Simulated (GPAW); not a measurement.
## How little is enough? Convergence of the optics of ZnSe (Stilleite)

Which mesh, basis and number of bands does the spectrum of ZnSe (Stilleite) need?

Calculated with GPAW 26.7.0; DFT, PBE, plane-wave PAW (GPAW data sets), scalar-relativistic, RPA, optical limit.

Most raw output is cut from this account.

## (1) Set-up

The structure is cubic, space group F-43m (No. 216). The conventional cell has a = 5.668 Å, b = 5.668 Å, c = 5.668 Å, α = 90.00°, β = 90.00°, γ = 90.00°. Nearest to Se lie 4 Zn at 2.45 Å. Zn has 4 Se at 2.45 Å nearest. Farther neighbours and most contacts between anions are not listed.

## (2) Ground state

First the ground state: is it a metal or has it a gap?

gs.py reads:

```python
from ase import Atoms
from ase.dft.bandgap import bandgap
from gpaw import GPAW, PW, FermiDirac

atoms = Atoms(['Se', 'Zn'],
              cell=[[0.000000000000, 2.833800000000, 2.833800000000],
                    [2.833800000000, 0.000000000000, 2.833800000000],
                    [2.833800000000, 2.833800000000, 0.000000000000]],
              scaled_positions=[[0.750000000000, 0.750000000000, 0.750000000000],
                                [0.000000000000, 0.000000000000, 0.000000000000]],
              pbc=[True, True, True])
atoms.calc = GPAW(mode=PW(500), xc='PBE', kpts={'size': (7, 7, 7), 'gamma': True},
                  occupations=FermiDirac(0.05), maxiter=150, txt='gs.txt')
print('energy (eV)', atoms.get_potential_energy())
print('Fermi level (eV)', atoms.calc.get_fermi_level())
print('valence electrons', atoms.calc.get_number_of_electrons())
print('gap (eV)', bandgap(atoms.calc, output=None)[0])
print('direct gap (eV)', bandgap(atoms.calc, direct=True, output=None)[0])
atoms.calc.write('gs.gpw')
```

The run is started by

```bash
$ OMP_NUM_THREADS=1 python gs.py
```

Run time: 12 s. Hardware: 1 thread of Arm Neoverse N1, shared host; peak memory 0.14 GiB.

There is a gap, 1.30 eV on this mesh (points off the mesh can give less), so no carriers' term is needed.

## (3) Bands for the response

The response needs many more empty bands than the density does.

nscf.py reads:

```python
from ase.dft.bandgap import bandgap
from gpaw import GPAW, FermiDirac

calc = GPAW('gs.gpw').fixed_density(kpts={'size': (11, 11, 11), 'gamma': True}, nbands=52, convergence={'bands': 46},
                                    occupations=FermiDirac(0.001), txt='nscf.txt')
print('gap (eV)', bandgap(calc, output=None)[0])
print('direct gap (eV)', bandgap(calc, direct=True, output=None)[0])
print('top band over the Fermi level (eV)', min(calc.get_eigenvalues(kpt=k)[45] for k in range(len(calc.get_ibz_k_points()))) - calc.get_fermi_level())
calc.write('full.gpw', mode='all')
```

The run is started by

```bash
$ OMP_NUM_THREADS=1 python nscf.py
```

Run time: 2.7 min. Hardware: 1 thread; peak memory 0.21 GiB.

## (4) Dielectric function, RPA

Transitions between filled and empty bands, summed over the zone, give the optical response, so mesh, band count and broadening shape it.

The induced potential is part of this response.

df.py reads:

```python
from gpaw.response.df import DielectricFunction

df = DielectricFunction('full.gpw', frequencies={'type': 'nonlinear', 'domega0': 0.03, 'omega2': 8},
                        ecut=60,
                        eta=0.15,
                        nbands=46,
                        txt='df.txt')
for direction in ['x']:
    df.get_dielectric_function(xc='RPA', direction=direction, filename=f'df_{direction}.csv')
```

The run is started by

```bash
$ OMP_NUM_THREADS=1 python df.py
```

It took 20 s on 1 thread; peak memory 0.3 GiB.

The Im ε, E ∥ x has structure finer than the step of the table below, so its rows give means over 0.5 eV, whole bins alone (the curve runs from 0 to 15.0 eV). Peaks (eV: height): 3.38: 6.74, 4.02: 7.69, 5.37: 10.8, 7.55: 6.28.

Sum at mesh points, not converged in k; values under the direct gap are tails of Lorentzian lines. Im ε, E ∥ x against photon energy; means over each step:

| photon energy (eV) | Im ε, E ∥ x |
| --- | --- |
| 0.5 | 0.0831 |
| 1.0 | 0.449 |
| 1.5 | 0.832 |
| 2.0 | 1.63 |
| 2.5 | 1.84 |
| 3.0 | 3.00 |
| 3.5 | 5.34 |
| 4.0 | 6.60 |
| 4.5 | 5.44 |
| 5.0 | 7.33 |
| 5.5 | 10.2 |
| 6.0 | 9.29 |
| 6.5 | 4.87 |
| 7.0 | 5.42 |
| 7.5 | 5.82 |
| 8.0 | 4.42 |
| 8.5 | 3.70 |
| 9.0 | 2.88 |
| 9.5 | 2.38 |
| 10.0 | 2.05 |
| 10.5 | 2.02 |
| 11.0 | 1.58 |
| 11.5 | 1.39 |
| 12.0 | 1.45 |
| 12.5 | 1.11 |
| 13.0 | 0.971 |
| 13.5 | 0.835 |
| 14.0 | 0.717 |
| 14.5 | 0.595 |

## (5) K-mesh of the sum at mesh points

A plain sum over mesh points converges slowly, because sharp features of the joint density of states are sampled at few places.

df.py: that of step 4 with these lines changed.

```diff
@@ -5,3 +5,3 @@
                         eta=0.15,
-                        nbands=46,
+                        nbands=33,
                         txt='df.txt')
```

Each run of this series follows a band step on its own mesh, and only the first axis is run.

| k-mesh of the sum at mesh points | electronic dielectric constant ε∞, mean over x, y and z (by symmetry where fewer were run) | against the last (%) | curve against the last (%) | time | memory (GiB) |
| --- | --- | --- | --- | --- | --- |
| 4×4×4 | 13.21 | +91.49 | 82.3 | 43 s | 0.29 |
| 6×6×6 | 8.406 | +21.86 | 34.6 | 74 s | 0.29 |
| 7×7×7 | 7.674 | +11.24 | 29.6 | 92 s | 0.29 |
| 11×11×11 | 6.898 | +0.00 | 0.0 | 3 min | 0.3 |

The curve's departure is the area between Im ε of a run and of the last, over the area under the last, as far as both reach. Times are for 1 thread of Arm Neoverse N1, shared host, the bands' step included.

The Im ε has structure finer than the step of the table below, so its rows give means over 0.5 eV, whole bins alone (the curve runs from 0 to 15.0 eV). Peaks (eV: height): 4×4×4 1.31: 22.5, 3.30: 25.4, 5.37: 31.2, 6.99: 6.81; 7×7×7 1.31: 4.34, 2.62: 5.60, 3.43: 9.03, 4.61: 10.9, 5.37: 14.0, 6.07: 7.40, 7.15: 8.43; 11×11×11 3.38: 6.74, 4.02: 7.69, 5.37: 10.8, 7.55: 6.28.

The runs together. The Im ε by photon energy; means over each step:

| photon energy (eV) | 4×4×4 | 7×7×7 | 11×11×11 |
| --- | --- | --- | --- |
| 0.5 | 0.743 | 0.177 | 0.0831 |
| 1.0 | 6.61 | 1.37 | 0.449 |
| 1.5 | 11.2 | 2.22 | 0.832 |
| 2.0 | 1.62 | 0.765 | 1.63 |
| 2.5 | 1.64 | 3.48 | 1.84 |
| 3.0 | 9.69 | 3.17 | 3.00 |
| 3.5 | 15.9 | 7.22 | 5.34 |
| 4.0 | 2.56 | 3.23 | 6.60 |
| 4.5 | 2.33 | 8.55 | 5.44 |
| 5.0 | 12.1 | 6.62 | 7.33 |
| 5.5 | 21.4 | 10.6 | 10.2 |
| 6.0 | 5.33 | 6.38 | 9.29 |
| 6.5 | 2.16 | 5.19 | 4.87 |
| 7.0 | 5.59 | 7.65 | 5.42 |
| 7.5 | 3.86 | 5.33 | 5.82 |
| 8.0 | 3.21 | 4.32 | 4.42 |
| 8.5 | 3.45 | 3.59 | 3.70 |
| 9.0 | 1.89 | 3.23 | 2.88 |
| 9.5 | 2.00 | 1.88 | 2.38 |
| 10.0 | 2.98 | 1.84 | 2.05 |
| 10.5 | 2.28 | 2.03 | 2.02 |
| 11.0 | 3.65 | 2.00 | 1.58 |
| 11.5 | 1.74 | 1.46 | 1.39 |
| 12.0 | 1.17 | 1.22 | 1.45 |
| 12.5 | 0.842 | 1.13 | 1.11 |
| 13.0 | 0.614 | 1.06 | 0.971 |
| 13.5 | 0.848 | 0.838 | 0.835 |
| 14.0 | 0.874 | 0.709 | 0.717 |
| 14.5 | 0.506 | 0.560 | 0.595 |

The last two runs still differ by 11.2 %, so the k-mesh of the sum at mesh points isn't converged to 1 % within this series. The curve still moves by 30 % between the last two runs.

## (6) Number of bands

Each empty band adds transitions at higher energy and a little to the static response.

df.py: that of step 5 with these lines changed.

```diff
@@ -5,3 +5,3 @@
                         eta=0.15,
-                        nbands=33,
+                        nbands=12,
                         txt='df.txt')
```

The other runs of the series differ from it in this setting alone.

| number of bands | electronic dielectric constant ε∞, mean over x, y and z (by symmetry where fewer were run) | against the last (%) | time | memory (GiB) |
| --- | --- | --- | --- | --- |
| 12 bands | 6.593 | -4.43 | 2.8 min | 0.27 |
| 15 bands | 6.811 | -1.27 | 2.8 min | 0.28 |
| 20 bands | 6.848 | -0.73 | 2.8 min | 0.28 |
| 31 bands | 6.882 | -0.24 | 2.9 min | 0.29 |
| 46 bands | 6.898 | +0.00 | 3 min | 0.3 |

Times are for 1 thread of Arm Neoverse N1, shared host, the bands' step included.

The runs together. The Im ε by photon energy; read off at these points:

| photon energy (eV) | 12 bands | 20 bands | 46 bands |
| --- | --- | --- | --- |
| 0.00 | 0 | 0 | 0 |
| 0.10 | 0.0135 | 0.0136 | 0.0137 |
| 0.20 | 0.0275 | 0.0277 | 0.0278 |
| 0.30 | 0.0423 | 0.0427 | 0.0429 |
| 0.40 | 0.0588 | 0.0592 | 0.0595 |
| 0.50 | 0.0778 | 0.0784 | 0.0787 |
| 0.60 | 0.101 | 0.101 | 0.102 |
| 0.70 | 0.130 | 0.131 | 0.131 |
| 0.80 | 0.171 | 0.172 | 0.172 |
| 0.90 | 0.232 | 0.234 | 0.234 |
| 1.00 | 0.337 | 0.339 | 0.340 |
| 1.10 | 0.540 | 0.544 | 0.545 |
| 1.20 | 0.930 | 0.936 | 0.938 |
| 1.30 | 1.26 | 1.26 | 1.27 |
| 1.31 | 1.26 | 1.27 | 1.27 |
| 1.40 | 0.987 | 0.993 | 0.995 |
| 1.50 | 0.681 | 0.686 | 0.687 |
| 1.60 | 0.582 | 0.586 | 0.588 |
| 1.70 | 0.624 | 0.629 | 0.631 |
| 1.80 | 0.812 | 0.819 | 0.822 |
| 1.90 | 1.26 | 1.27 | 1.28 |
| 2.00 | 2.05 | 2.06 | 2.07 |
| 2.06 | 2.37 | 2.39 | 2.39 |
| 2.10 | 2.29 | 2.31 | 2.32 |
| 2.20 | 1.67 | 1.68 | 1.69 |
| 2.30 | 1.39 | 1.40 | 1.40 |
| 2.40 | 1.56 | 1.57 | 1.57 |
| 2.50 | 1.82 | 1.83 | 1.84 |
| 2.60 | 2.02 | 2.03 | 2.04 |
| 2.70 | 2.31 | 2.32 | 2.34 |
| 2.80 | 2.39 | 2.41 | 2.42 |
| 2.90 | 2.65 | 2.68 | 2.69 |
| 3.00 | 2.74 | 2.76 | 2.78 |
| 3.10 | 2.97 | 3.00 | 3.02 |
| 3.20 | 3.93 | 3.97 | 4.00 |
| 3.30 | 5.68 | 5.73 | 5.78 |
| 3.38 | 6.63 | 6.67 | 6.71 |
| 3.40 | 6.58 | 6.62 | 6.66 |
| 3.50 | 5.28 | 5.30 | 5.32 |
| 3.60 | 4.29 | 4.32 | 4.34 |
| 3.70 | 4.58 | 4.62 | 4.65 |
| 3.80 | 5.37 | 5.42 | 5.47 |
| 3.90 | 6.58 | 6.63 | 6.69 |
| 4.00 | 7.50 | 7.55 | 7.60 |
| 4.02 | 7.58 | 7.63 | 7.68 |
| 4.10 | 7.16 | 7.19 | 7.22 |
| 4.20 | 6.02 | 6.04 | 6.06 |
| 4.30 | 5.33 | 5.35 | 5.37 |
| 4.40 | 5.08 | 5.11 | 5.13 |
| 4.50 | 5.16 | 5.18 | 5.22 |
| 4.60 | 5.35 | 5.39 | 5.43 |

From 20 bands on, the result stays within 1 % of the last run, at 95 % of its time.

## (7) Local-field cutoff

This series holds local fields. The dielectric matrix grows with this cutoff, and its cost grows faster.

df.py reads:

```python
from gpaw.response.df import DielectricFunction

df = DielectricFunction('full.gpw', frequencies={'type': 'nonlinear', 'domega0': 0.03, 'omega2': 8},
                        ecut=10,
                        eta=0.15,
                        nbands=46,
                        txt='df.txt')
for direction in ['x']:
    df.get_dielectric_function(xc='RPA', direction=direction, filename=f'df_{direction}.csv')
```

The other runs of the series differ from it in this setting alone.

| local-field cutoff | electronic dielectric constant ε∞, mean over x, y and z (by symmetry where fewer were run) | against the last (%) | curve against the last (%) | time | memory (GiB) |
| --- | --- | --- | --- | --- | --- |
| 10 eV | 7.711 | +12.18 | 17.0 | 3 min | 0.22 |
| 20 eV | 7.047 | +2.52 | 4.2 | 3 min | 0.23 |
| 40 eV | 6.995 | +1.77 | 2.5 | 3 min | 0.24 |
| 60 eV | 6.898 | +0.36 | 0.5 | 3 min | 0.3 |
| 100 eV | 6.88 | +0.10 | 0.1 | 3.1 min | 0.51 |
| 150 eV | 6.874 | +0.00 | 0.0 | 3.2 min | 0.94 |

Times are for 1 thread of Arm Neoverse N1, shared host, the bands' step included.

The Im ε has structure finer than the step of the table below, so its rows give means over 0.5 eV, whole bins alone (the curve runs from 0 to 15.0 eV). Peaks (eV: height): 10 eV 3.38: 7.37, 4.02: 8.58, 5.37: 14.1, 7.04: 8.66; 60 eV 3.38: 6.74, 4.02: 7.69, 5.37: 10.8, 7.55: 6.28; 150 eV 3.38: 6.67, 4.02: 7.61, 5.37: 10.8, 7.55: 6.30.

The runs together. Table of Im ε by photon energy; means over each step:

| photon energy (eV) | 10 eV | 60 eV | 150 eV |
| --- | --- | --- | --- |
| 0.5 | 0.0885 | 0.0831 | 0.0825 |
| 1.0 | 0.461 | 0.449 | 0.447 |
| 1.5 | 0.854 | 0.832 | 0.827 |
| 2.0 | 1.69 | 1.63 | 1.62 |
| 2.5 | 1.96 | 1.84 | 1.82 |
| 3.0 | 3.32 | 3.00 | 2.97 |
| 3.5 | 5.90 | 5.34 | 5.28 |
| 4.0 | 7.39 | 6.60 | 6.53 |
| 4.5 | 6.29 | 5.44 | 5.39 |
| 5.0 | 9.36 | 7.33 | 7.28 |
| 5.5 | 13.1 | 10.2 | 10.2 |
| 6.0 | 10.7 | 9.29 | 9.32 |
| 6.5 | 6.05 | 4.87 | 4.89 |
| 7.0 | 7.80 | 5.42 | 5.43 |
| 7.5 | 7.09 | 5.82 | 5.84 |
| 8.0 | 4.84 | 4.42 | 4.43 |
| 8.5 | 3.85 | 3.70 | 3.71 |
| 9.0 | 2.81 | 2.88 | 2.89 |
| 9.5 | 2.47 | 2.38 | 2.39 |
| 10.0 | 2.21 | 2.05 | 2.05 |
| 10.5 | 1.90 | 2.02 | 2.02 |
| 11.0 | 1.45 | 1.58 | 1.58 |
| 11.5 | 1.34 | 1.39 | 1.39 |
| 12.0 | 1.28 | 1.45 | 1.45 |
| 12.5 | 0.937 | 1.11 | 1.11 |
| 13.0 | 0.872 | 0.971 | 0.971 |
| 13.5 | 0.757 | 0.835 | 0.836 |
| 14.0 | 0.640 | 0.717 | 0.718 |
| 14.5 | 0.555 | 0.595 | 0.596 |

From 60 eV on, the result stays within 1 % of the last run, at 92 % of its time. The whole curve is within 5 % from 20 eV on. The first run holds no local fields at all, since the cutoff lies under the shortest reciprocal vector.

## (8) What came out

```yaml
k_mesh_of_the_sum_at_mesh_points: not converged (6.898, 3 min)
number_of_bands: 20 bands (6.848, 2.8 min)
local_field_cutoff: 60 eV (6.898, 3 min)
```

In words: Settings that hold the static response within 1 %: local-field cutoff: 60 eV; number of bands: 20 bands. Not converged here: k-mesh of the sum at mesh points. The static response is most sensitive to the k-mesh of the sum at mesh points, where the cheapest run is off by 91.5 %. For the whole curve within 5 %: local-field cutoff: 20 eV. Converging each setting alone doesn't prove that they hold together. Convergence concerns the numerics only. Excitons and phonon-assisted transitions are missing; PBE gaps are as a rule too small, which pulls the onset down and ε∞ up. In this version of GPAW the matrix elements of the optical limit are incomplete, which can lower ε − 1 by up to a tenth where first-row anions or d states rule, and shift it by more in d metals. In the base run the sum runs over mesh points 0.17 Å⁻¹ apart with no interpolation, so peaks are partly noise of the mesh; over so small a direct gap single mesh points weigh heavily, so ε∞, n and their changes from run to run can be far off.

[Machine, clock and banner lines and Python warnings are left out of the logs.]

[Logs are printed without paths, hosts, clocks, repeated set-up lines and the standing remarks that a program may print on its own settings, such as how far it seeks lower states.]

[Hosts, paths, dates, database ids (printed as entryN), source tags and the programs' standing remarks are cut or masked in the printed files.]
